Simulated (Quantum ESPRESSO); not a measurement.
# Tuning a hybrid functional on HfO2, part 2 of 3

How does the gap of HfO2 depend on the share of exact exchange in a hybrid functional?

Quantum ESPRESSO 7.5; DFT PBE, scalar-relativistic, plane waves, PseudoDojo norm-conserving pseudopotentials, table sr-pbe-0.4.1-standard (the session's first sound run).

So far, gap on the ground-state mesh (eV): step 2 (ground state) 3.77.

### Step 3. Hybrid run, α = 0.01

A share α of the semilocal exchange (in the screened form, of its short-range part) is replaced by exact exchange; cell, mesh and files are the same in all hybrid runs, which are listed by α.

This step: DFT HSE-type hybrid, scalar-relativistic, plane waves, PseudoDojo norm-conserving pseudopotentials, table sr-pbe-0.4.1-standard (Quantum ESPRESSO 7.5).

scf.in reads:

```
 &control
    calculation='scf',
    prefix='x',
    outdir='./tmp',
    pseudo_dir='./pseudo',
    tprnfor=.false.,
    tstress=.false.,
 /
 &system
    ibrav=0,
    nat=3,
    ntyp=2,
    ecutwfc=84.0,
    input_dft='hse',
    occupations='fixed',
    nbnd=14,
    nqx1=2,
    nqx2=2,
    nqx3=2,
    ecutfock=126,
    exx_fraction=0.01,
 /
 &electrons
    conv_thr=1.0d-08,
    mixing_beta=0.7,
    electron_maxstep=100,
 /
ATOMIC_SPECIES
 Hf    178.4900  Hf.upf
 O      15.9990  O.upf
CELL_PARAMETERS angstrom
     0.000000000    2.557500000    2.557500000
     2.557500000    0.000000000    2.557500000
     2.557500000    2.557500000    0.000000000
ATOMIC_POSITIONS crystal
 Hf     0.000000000   0.000000000   0.000000000
 O      0.250000000   0.250000000   0.250000000
 O      0.750000000   0.750000000   0.750000000
K_POINTS automatic
 4 4 4 0 0 0
```

Started as:

```
$ OMP_NUM_THREADS=1 mpirun -n 8 pw.x -nk 8 -in scf.in > scf.out
```

What it wrote:

```text
[banner, memory and clock lines left out]
Program PWSCF v.7.5

     IMPORTANT: XC functional enforced from input :
     Exchange-correlation= HSE
                           (   1   4  12   4   0   0   0)
     EXX-fraction              =        0.25
     Any further DFT definition will be discarded
     Please, verify this is what you really want

     EXX fraction changed:   0.01
     Message from routine setup :
     BEWARE: nonlinear core correction is not consistent with hybrid XC
     Message from routine setup:
     using ibrav=0 with symmetry is DISCOURAGED, use correct ibrav instead

     EXX: q-point mesh:     2    2    2
     EXX: setup a grid of 40 q-points centered on each k-point
     (k+q)-points:
   0.0000000   0.0000000   0.0000000         1    1
  -0.3535534  -0.3535534   0.3535534         3    1
  -0.3535534   0.3535534  -0.3535534         3    4
  -0.7071068   0.0000000   0.0000000         7    1
   0.3535534  -0.3535534  -0.3535534         3    3
   0.0000000  -0.7071068   0.0000000         7    5
   0.0000000   0.0000000  -0.7071068         7    9
   0.3535534   0.3535534   0.3535534         3    2
   0.1767767   0.1767767  -0.1767767         2    1
  -0.1767767  -0.1767767   0.1767767         2   -1
  -0.1767767   0.5303301  -0.5303301         5    4
   0.1767767  -0.5303301   0.5303301         5   -4
   0.5303301  -0.1767767  -0.5303301         5   -8
  -0.5303301   0.1767767   0.5303301         5    8
  -0.5303301  -0.5303301  -0.1767767         5   11
   0.5303301   0.5303301   0.1767767         5  -11
[...]
-0.7071068   0.3535534  -0.0000000         8    1
   0.3535534   0.0000000   0.3535534         6   -5
  -0.3535534   0.0000000   0.3535534         6   -6
   0.0000000   0.3535534   0.0000000         4    5
  -0.3535534   0.0000000  -0.3535534         6    5
   0.7071068  -0.3535534   0.0000000         8   -1
   0.0000000  -0.3535534   0.0000000         4   -5
   0.3535534   0.0000000  -0.3535534         6    6

     G-vector sticks info

     bravais-lattice index     =            0
     lattice parameter (alat)  =       6.8349  a.u.
     unit-cell volume          =     225.7738 (a.u.)^3
     number of atoms/cell      =            3
     number of atomic types    =            2
     number of electrons       =        24.00
     number of Kohn-Sham states=           14
     kinetic-energy cutoff     =      84.0000  Ry
     charge density cutoff     =     336.0000  Ry
     cutoff for Fock operator  =     126.0000  Ry
     scf convergence threshold =      1.0E-08
     mixing beta               =       0.7000
     number of iterations used =            8  plain     mixing
     Exchange-correlation= HSE
                           (   1   4  12   4   0   0   0)
     EXX-fraction              =        0.01

     celldm(1)=   6.834858  celldm(2)=   0.000000  celldm(3)=   0.000000
     celldm(4)=   0.000000  celldm(5)=   0.000000  celldm(6)=   0.000000

     crystal axes: (cart. coord. in units of alat)
               a(1) = (   0.000000   0.707107   0.707107 )
               a(2) = (   0.707107   0.000000   0.707107 )
               a(3) = (   0.707107   0.707107   0.000000 )

     reciprocal axes: (cart. coord. in units 2 pi/alat)
               b(1) = ( -0.707107  0.707107  0.707107 )
               b(2) = (  0.707107 -0.707107  0.707107 )
               b(3) = (  0.707107  0.707107 -0.707107 )

     PseudoPot. # 1 for Hf read from file:
     ./pseudo/Hf.upf
     Pseudo is Norm-conserving + core correction, Zval = 12.0
     Using radial grid of 1656 points,  8 beta functions with:
                l(1) =   0
                l(2) =   0
                l(3) =   1
                l(4) =   1
                l(5) =   2
                l(6) =   2
                l(7) =   3
                l(8) =   3

     PseudoPot. # 2 for O  read from file:
     ./pseudo/O.upf
     Pseudo is Norm-conserving + core correction, Zval =  6.0
     Using radial grid of  936 points,  5 beta functions with:
                l(1) =   0
                l(2) =   0
                l(3) =   1
                l(4) =   1
                l(5) =   2

     atomic species   valence    mass     pseudopotential
     Hf               12.00   178.49000     Hf( 1.00)
     O                 6.00    15.99900     O ( 1.00)

     48 Sym. Ops., with inversion, found

   Cartesian axes

     site n.     atom                  positions (alat units)
         1        Hf     tau(   1) = (   0.0000000   0.0000000   0.0000000  )
         2        O      tau(   2) = (   0.3535534   0.3535534   0.3535534  )
         3        O      tau(   3) = (   1.0606602   1.0606602   1.0606602  )

     number of k points=     8
                       cart. coord. in units 2pi/alat
        k(    1) = (   0.0000000   0.0000000   0.0000000), wk =   0.0312500
        k(    2) = (   0.1767767   0.1767767  -0.1767767), wk =   0.2500000
        k(    3) = (  -0.3535534  -0.3535534   0.3535534), wk =   0.1250000
        k(    4) = (   0.3535534   0.0000000   0.0000000), wk =   0.1875000
        k(    5) = (  -0.1767767  -0.5303301   0.5303301), wk =   0.7500000
        k(    6) = (   0.0000000  -0.3535534   0.3535534), wk =   0.3750000
        k(    7) = (  -0.7071068   0.0000000   0.0000000), wk =   0.0937500
        k(    8) = (  -0.7071068   0.3535534   0.0000000), wk =   0.1875000

     Dense  grid:    23505 G-vectors     FFT dimensions: (  40,  40,  40)

     EXX: ACE will be initialized later

     Initial potential from superposition of free atoms

     starting charge      23.9981, renormalised to      24.0000
     Starting wfcs are   18 randomized atomic wfcs

     per-process dynamical memory:    18.5 Mb

     Self-consistent Calculation

     iteration #  1     ecut=    84.00 Ry     beta= 0.70
     Davidson diagonalization with overlap
     ethr =  1.00E-02,  avg # of iterations =  2.0

     total energy              =    -178.87724307 Ry
     estimated scf accuracy    <       1.10148304 Ry

     iteration #  2     ecut=    84.00 Ry     beta= 0.70
     Davidson diagonalization with overlap
     ethr =  4.59E-03,  avg # of iterations =  4.1

     total energy              =    -179.09759106 Ry
     estimated scf accuracy    <       1.60141426 Ry

     iteration #  3     ecut=    84.00 Ry     beta= 0.70
     Davidson diagonalization with overlap
     ethr =  4.59E-03,  avg # of iterations =  2.6

     total energy              =    -179.38412419 Ry
     estimated scf accuracy    <       0.01494692 Ry

     iteration #  4     ecut=    84.00 Ry     beta= 0.70
     Davidson diagonalization with overlap
     ethr =  6.23E-05,  avg # of iterations =  5.2

[...]
k =-0.1768-0.5303 0.5303 (  2946 PWs)   bands (ev):

   -49.3190 -18.1213 -17.9377 -17.8690  -4.9850  -4.6053   6.8088   7.9822
     8.1493  10.2798  10.6111  10.7762  16.3876  16.9587

          k = 0.0000-0.3536 0.3536 (  2952 PWs)   bands (ev):

   -49.3210 -18.0661 -17.9502 -17.8364  -5.2025  -4.5272   7.1180   8.3506
     8.3656   9.2292   9.8984  11.2252  16.2353  17.1069

          k =-0.7071 0.0000 0.0000 (  2954 PWs)   bands (ev):

   -49.3171 -18.1961 -17.9015 -17.9015  -4.8877  -4.5428   5.6527   8.5453
     8.5453  10.4410  10.4410  11.9369  15.7039  17.3622

          k =-0.7071 0.3536 0.0000 (  2936 PWs)   bands (ev):

   -49.3171 -18.0515 -18.0515 -17.9033  -4.7110  -4.7110   6.7778   7.0194
     9.4349   9.4349  10.5765  11.7370  16.6931  17.0254

     highest occupied, lowest unoccupied level (ev):    11.9369   15.7039

!    total energy              =    -179.41065226 Ry
     estimated scf accuracy    <          6.3E-09 Ry

     convergence has been achieved in  15 iterations

     Using ACE for calculation of exact exchange

     EXX grid:     5329 G-vectors     FFT dimensions: (  25,  25,  25)
     ACE projected onto    14 (nbndproj) and applied to    14 (nbnd) bands

     EXX: now go back to refine exchange calculation

     per-process dynamical memory:   162.9 Mb

     Self-consistent Calculation

     iteration #  1     ecut=    84.00 Ry     beta= 0.70
     Davidson diagonalization with overlap
     ethr =  5.22E-11,  avg # of iterations = 10.8

     total energy              =    -179.23919738 Ry
     estimated scf accuracy    <       0.00002638 Ry

     iteration #  2     ecut=    84.00 Ry     beta= 0.70
     Davidson diagonalization with overlap
     ethr =  1.10E-07,  avg # of iterations =  3.0

     total energy              =    -179.23920352 Ry
     estimated scf accuracy    <       0.00002043 Ry

     iteration #  3     ecut=    84.00 Ry     beta= 0.70
     Davidson diagonalization with overlap
     ethr =  8.51E-08,  avg # of iterations =  2.5

     total energy              =    -179.23920768 Ry
     estimated scf accuracy    <       0.00000011 Ry

     iteration #  4     ecut=    84.00 Ry     beta= 0.70
     Davidson diagonalization with overlap
     ethr =  4.63E-10,  avg # of iterations =  5.0

     total energy              =    -179.23920787 Ry
     estimated scf accuracy    <       0.00000027 Ry

     iteration #  5     ecut=    84.00 Ry     beta= 0.70
     Davidson diagonalization with overlap
     ethr =  4.63E-10,  avg # of iterations =  3.6

     End of self-consistent calculation

          k = 0.0000 0.0000 0.0000 (  2891 PWs)   bands (ev):

   -49.4554 -17.8656 -17.8656 -17.8656  -6.6739  -3.7398   6.7090   6.7090
     6.7090  11.3000  11.3000  11.3000  15.8417  15.8417

          k = 0.1768 0.1768-0.1768 (  2926 PWs)   bands (ev):

   -49.4498 -18.0670 -17.8890 -17.8890  -6.0112  -4.2408   7.2182   7.2182
     8.0395   9.9508  10.5266  10.5266  16.5151  16.5151

          k =-0.3536-0.3536 0.3536 (  2938 PWs)   bands (ev):

   -49.4433 -18.2539 -17.9106 -17.9106  -5.4858  -4.4667   7.7226   7.7226
     8.8800   9.2357  10.0950  10.0950  16.5337  16.5337

          k = 0.3536 0.0000 0.0000 (  2906 PWs)   bands (ev):

   -49.4478 -18.0805 -17.9225 -17.9225  -5.7346  -4.4288   7.3480   7.3480
     7.9382   8.9246  11.2168  11.2168  16.3982  16.5342

          k =-0.1768-0.5303 0.5303 (  2946 PWs)   bands (ev):

   -49.4418 -18.2006 -18.0147 -17.9449  -5.0877  -4.7068   6.7572   7.9331
     8.1005  10.2381  10.5715  10.7364  16.4156  16.9922

          k = 0.0000-0.3536 0.3536 (  2952 PWs)   bands (ev):

   -49.4437 -18.1451 -18.0269 -17.9117  -5.3054  -4.6298   7.0674   8.3024
     8.3175   9.1845   9.8544  11.1866  16.2643  17.1387

          k =-0.7071 0.0000 0.0000 (  2954 PWs)   bands (ev):

   -49.4393 -18.2750 -17.9772 -17.9772  -4.9935  -4.6432   5.5972   8.4943
     8.4943  10.3997  10.3997  11.8978  15.7305  17.4007

          k =-0.7071 0.3536 0.0000 (  2936 PWs)   bands (ev):

   -49.4398 -18.1298 -18.1298 -17.9800  -4.8129  -4.8129   6.7246   6.9689
     9.3901   9.3901  10.5367  11.6994  16.7212  17.0606

     highest occupied, lowest unoccupied level (ev):    11.8978   15.7305

!    total energy              =    -179.23920793 Ry
     estimated scf accuracy    <          3.6E-09 Ry

     convergence has been achieved in   5 iterations

     Using ACE for calculation of exact exchange
     ACE projected onto    14 (nbndproj) and applied to    14 (nbnd) bands

     total energy              =    -179.23920803 Ry
     Harris-Foulkes estimate   =    -179.23920803 Ry
     est. exchange err (dexx)  =       0.00000010 Ry
     - averaged Fock potential =       0.42598123 Ry
     + Fock energy (ACE)       =      -0.21299517 Ry

     EXX: now go back to refine exchange calculation

     per-process dynamical memory:   161.0 Mb

     Self-consistent Calculation

     iteration #  1     ecut=    84.00 Ry     beta= 0.70
     Davidson diagonalization with overlap
     ethr =  4.63E-10,  avg # of iterations =  1.9

     Threshold (ethr) on eigenvalues was too large:
     Diagonalizing with lowered threshold

     Davidson diagonalization with overlap
     ethr =  3.21E-11,  avg # of iterations =  3.8

     total energy              =    -179.23920802 Ry
     estimated scf accuracy    <       0.00000001 Ry

     iteration #  2     ecut=    84.00 Ry     beta= 0.70
     Davidson diagonalization with overlap
     ethr =  5.89E-11,  avg # of iterations =  4.2

     total energy              =    -179.23920803 Ry
     estimated scf accuracy    <       0.00000002 Ry

     iteration #  3     ecut=    84.00 Ry     beta= 0.70
     Davidson diagonalization with overlap
     ethr =  5.89E-11,  avg # of iterations =  2.6

     End of self-consistent calculation

          k = 0.0000 0.0000 0.0000 (  2891 PWs)   bands (ev):

   -49.4551 -17.8654 -17.8654 -17.8654  -6.6740  -3.7400   6.7089   6.7089
     6.7089  11.2998  11.2998  11.2998  15.8419  15.8419

          k = 0.1768 0.1768-0.1768 (  2926 PWs)   bands (ev):

   -49.4495 -18.0668 -17.8888 -17.8888  -6.0114  -4.2409   7.2181   7.2181
     8.0393   9.9506  10.5265  10.5265  16.5152  16.5152

          k =-0.3536-0.3536 0.3536 (  2938 PWs)   bands (ev):

   -49.4430 -18.2537 -17.9104 -17.9104  -5.4859  -4.4668   7.7225   7.7225
     8.8799   9.2355  10.0948  10.0948  16.5338  16.5338

          k = 0.3536 0.0000 0.0000 (  2906 PWs)   bands (ev):

   -49.4475 -18.0803 -17.9223 -17.9223  -5.7347  -4.4290   7.3478   7.3478
     7.9381   8.9244  11.2167  11.2167  16.3983  16.5344

          k =-0.1768-0.5303 0.5303 (  2946 PWs)   bands (ev):

   -49.4416 -18.2004 -18.0144 -17.9447  -5.0878  -4.7069   6.7571   7.9330
     8.1003  10.2379  10.5714  10.7363  16.4157  16.9923

          k = 0.0000-0.3536 0.3536 (  2952 PWs)   bands (ev):

   -49.4435 -18.1449 -18.0267 -17.9115  -5.3055  -4.6299   7.0673   8.3023
     8.3174   9.1844   9.8543  11.1865  16.2644  17.1388

          k =-0.7071 0.0000 0.0000 (  2954 PWs)   bands (ev):

   -49.4391 -18.2748 -17.9770 -17.9770  -4.9936  -4.6433   5.5971   8.4942
     8.4942  10.3995  10.3995  11.8976  15.7306  17.4009

          k =-0.7071 0.3536 0.0000 (  2936 PWs)   bands (ev):

   -49.4395 -18.1296 -18.1296 -17.9797  -4.8130  -4.8130   6.7245   6.9688
     9.3900   9.3900  10.5366  11.6992  16.7212  17.0607

     highest occupied, lowest unoccupied level (ev):    11.8976   15.7306

!    total energy              =    -179.23920803 Ry
     estimated scf accuracy    <          2.6E-10 Ry

     convergence has been achieved in   3 iterations

     Using ACE for calculation of exact exchange
     ACE projected onto    14 (nbndproj) and applied to    14 (nbnd) bands

!!   total energy              =    -179.23920803 Ry
     Harris-Foulkes estimate   =    -179.23920803 Ry
     est. exchange err (dexx)  =          1.4E-11 Ry
     - averaged Fock potential =       0.42599071 Ry
     + Fock energy (ACE)       =      -0.21299553 Ry

     EXX self-consistency reached

     XML data file, charge density, pseudopotentials, collected wavefunctions
```

It took 3.7 s on 8 MPI ranks of AMD EPYC 9B45 (Zen 5), shared host; peak memory 0.21 GiB.

This step gave:

```
free energy                 : -2438.6737 eV
energy per atom             : -812.8912 eV
gap on the mesh of this run : 3.833 eV
```

At α = 0.01 the gap is 3.833 eV.

### Step 4. Hybrid run, α = 0.05

Against step 3, at the same geometry, the exact exchange changes.

Edit scf.in of step 3 so:

```diff
@@ -20,3 +20,3 @@
     ecutfock=126,
-    exx_fraction=0.01,
+    exx_fraction=0.05,
  /
```

What it wrote:

```text
[banner, memory and clock lines left out]
Program PWSCF v.7.5

     IMPORTANT: XC functional enforced from input :
     Exchange-correlation= HSE
                           (   1   4  12   4   0   0   0)
     EXX-fraction              =        0.25
     Any further DFT definition will be discarded
     Please, verify this is what you really want

     EXX fraction changed:   0.05
     Message from routine setup :
     BEWARE: nonlinear core correction is not consistent with hybrid XC
[...]
estimated scf accuracy    <          8.5E-09 Ry

     convergence has been achieved in   3 iterations

     Using ACE for calculation of exact exchange
     ACE projected onto    14 (nbndproj) and applied to    14 (nbnd) bands

!!   total energy              =    -178.55391783 Ry
     Harris-Foulkes estimate   =    -178.55391783 Ry
     est. exchange err (dexx)  =          8.9E-09 Ry
     - averaged Fock potential =       2.13034390 Ry
     + Fock energy (ACE)       =      -1.06517800 Ry

     EXX self-consistency reached

     XML data file, charge density, pseudopotentials, collected wavefunctions
```

Run time: 3.8 s. Hardware: 8 MPI ranks; peak memory 0.21 GiB; 29 s of CPU time.

At α = 0.05 the gap is 4.099 eV, +266 meV from α = 0.01.

### Step 5. Hybrid run, α = 0.1

The geometry of step 4 again, with the exact exchange changed.

Edit scf.in of step 4 so:

```diff
@@ -20,3 +20,3 @@
     ecutfock=126,
-    exx_fraction=0.05,
+    exx_fraction=0.1,
  /
```

What it wrote:

```text
[banner, memory and clock lines left out]
Program PWSCF v.7.5

     IMPORTANT: XC functional enforced from input :
     Exchange-correlation= HSE
                           (   1   4  12   4   0   0   0)
     EXX-fraction              =        0.25
     Any further DFT definition will be discarded
     Please, verify this is what you really want

     EXX fraction changed:   0.10
     Message from routine setup :
     BEWARE: nonlinear core correction is not consistent with hybrid XC
[...]
estimated scf accuracy    <          1.2E-10 Ry

     convergence has been achieved in   3 iterations

     Using ACE for calculation of exact exchange
     ACE projected onto    14 (nbndproj) and applied to    14 (nbnd) bands

!!   total energy              =    -177.69838682 Ry
     Harris-Foulkes estimate   =    -177.69838682 Ry
     est. exchange err (dexx)  =          1.7E-09 Ry
     - averaged Fock potential =       4.26171487 Ry
     + Fock energy (ACE)       =      -2.13086128 Ry

     EXX self-consistency reached

     XML data file, charge density, pseudopotentials, collected wavefunctions
```

The job ended after 4.4 s (8 MPI ranks; peak memory 0.21 GiB; 34 s of CPU time).

At α = 0.1 the gap is 4.435 eV, +336 meV from α = 0.05.

### Step 6. Hybrid run, α = 0.15

The geometry of step 5 again, with the exact exchange changed.

Edit scf.in of step 5 so:

```diff
@@ -20,3 +20,3 @@
     ecutfock=126,
-    exx_fraction=0.1,
+    exx_fraction=0.15,
  /
```

What it wrote:

```text
[banner, memory and clock lines left out]
Program PWSCF v.7.5

     IMPORTANT: XC functional enforced from input :
     Exchange-correlation= HSE
                           (   1   4  12   4   0   0   0)
     EXX-fraction              =        0.25
     Any further DFT definition will be discarded
     Please, verify this is what you really want

     EXX fraction changed:   0.15
     Message from routine setup :
     BEWARE: nonlinear core correction is not consistent with hybrid XC
[...]
estimated scf accuracy    <          3.4E-11 Ry

     convergence has been achieved in   3 iterations

     Using ACE for calculation of exact exchange
     ACE projected onto    14 (nbndproj) and applied to    14 (nbnd) bands

!!   total energy              =    -176.84403723 Ry
     Harris-Foulkes estimate   =    -176.84403723 Ry
     est. exchange err (dexx)  =          1.4E-09 Ry
     - averaged Fock potential =       6.39398204 Ry
     + Fock energy (ACE)       =      -3.19699832 Ry

     EXX self-consistency reached

     XML data file, charge density, pseudopotentials, collected wavefunctions
```

Elapsed: 4.9 s, on 8 MPI ranks; peak memory 0.21 GiB.

At α = 0.15 the gap is 4.775 eV, +340 meV from α = 0.1.

[end of part 2 of 3]

[Launcher and loader lines and one remark on files are left out of these logs.]

[Logs are printed without paths, hosts, clocks, repeated set-up lines and the standing remarks that a program may print on its own settings, such as how far it seeks lower states.]

[Hosts, paths, dates, database ids (printed as entryN), source tags and the programs' standing remarks are cut or masked in the printed files.]
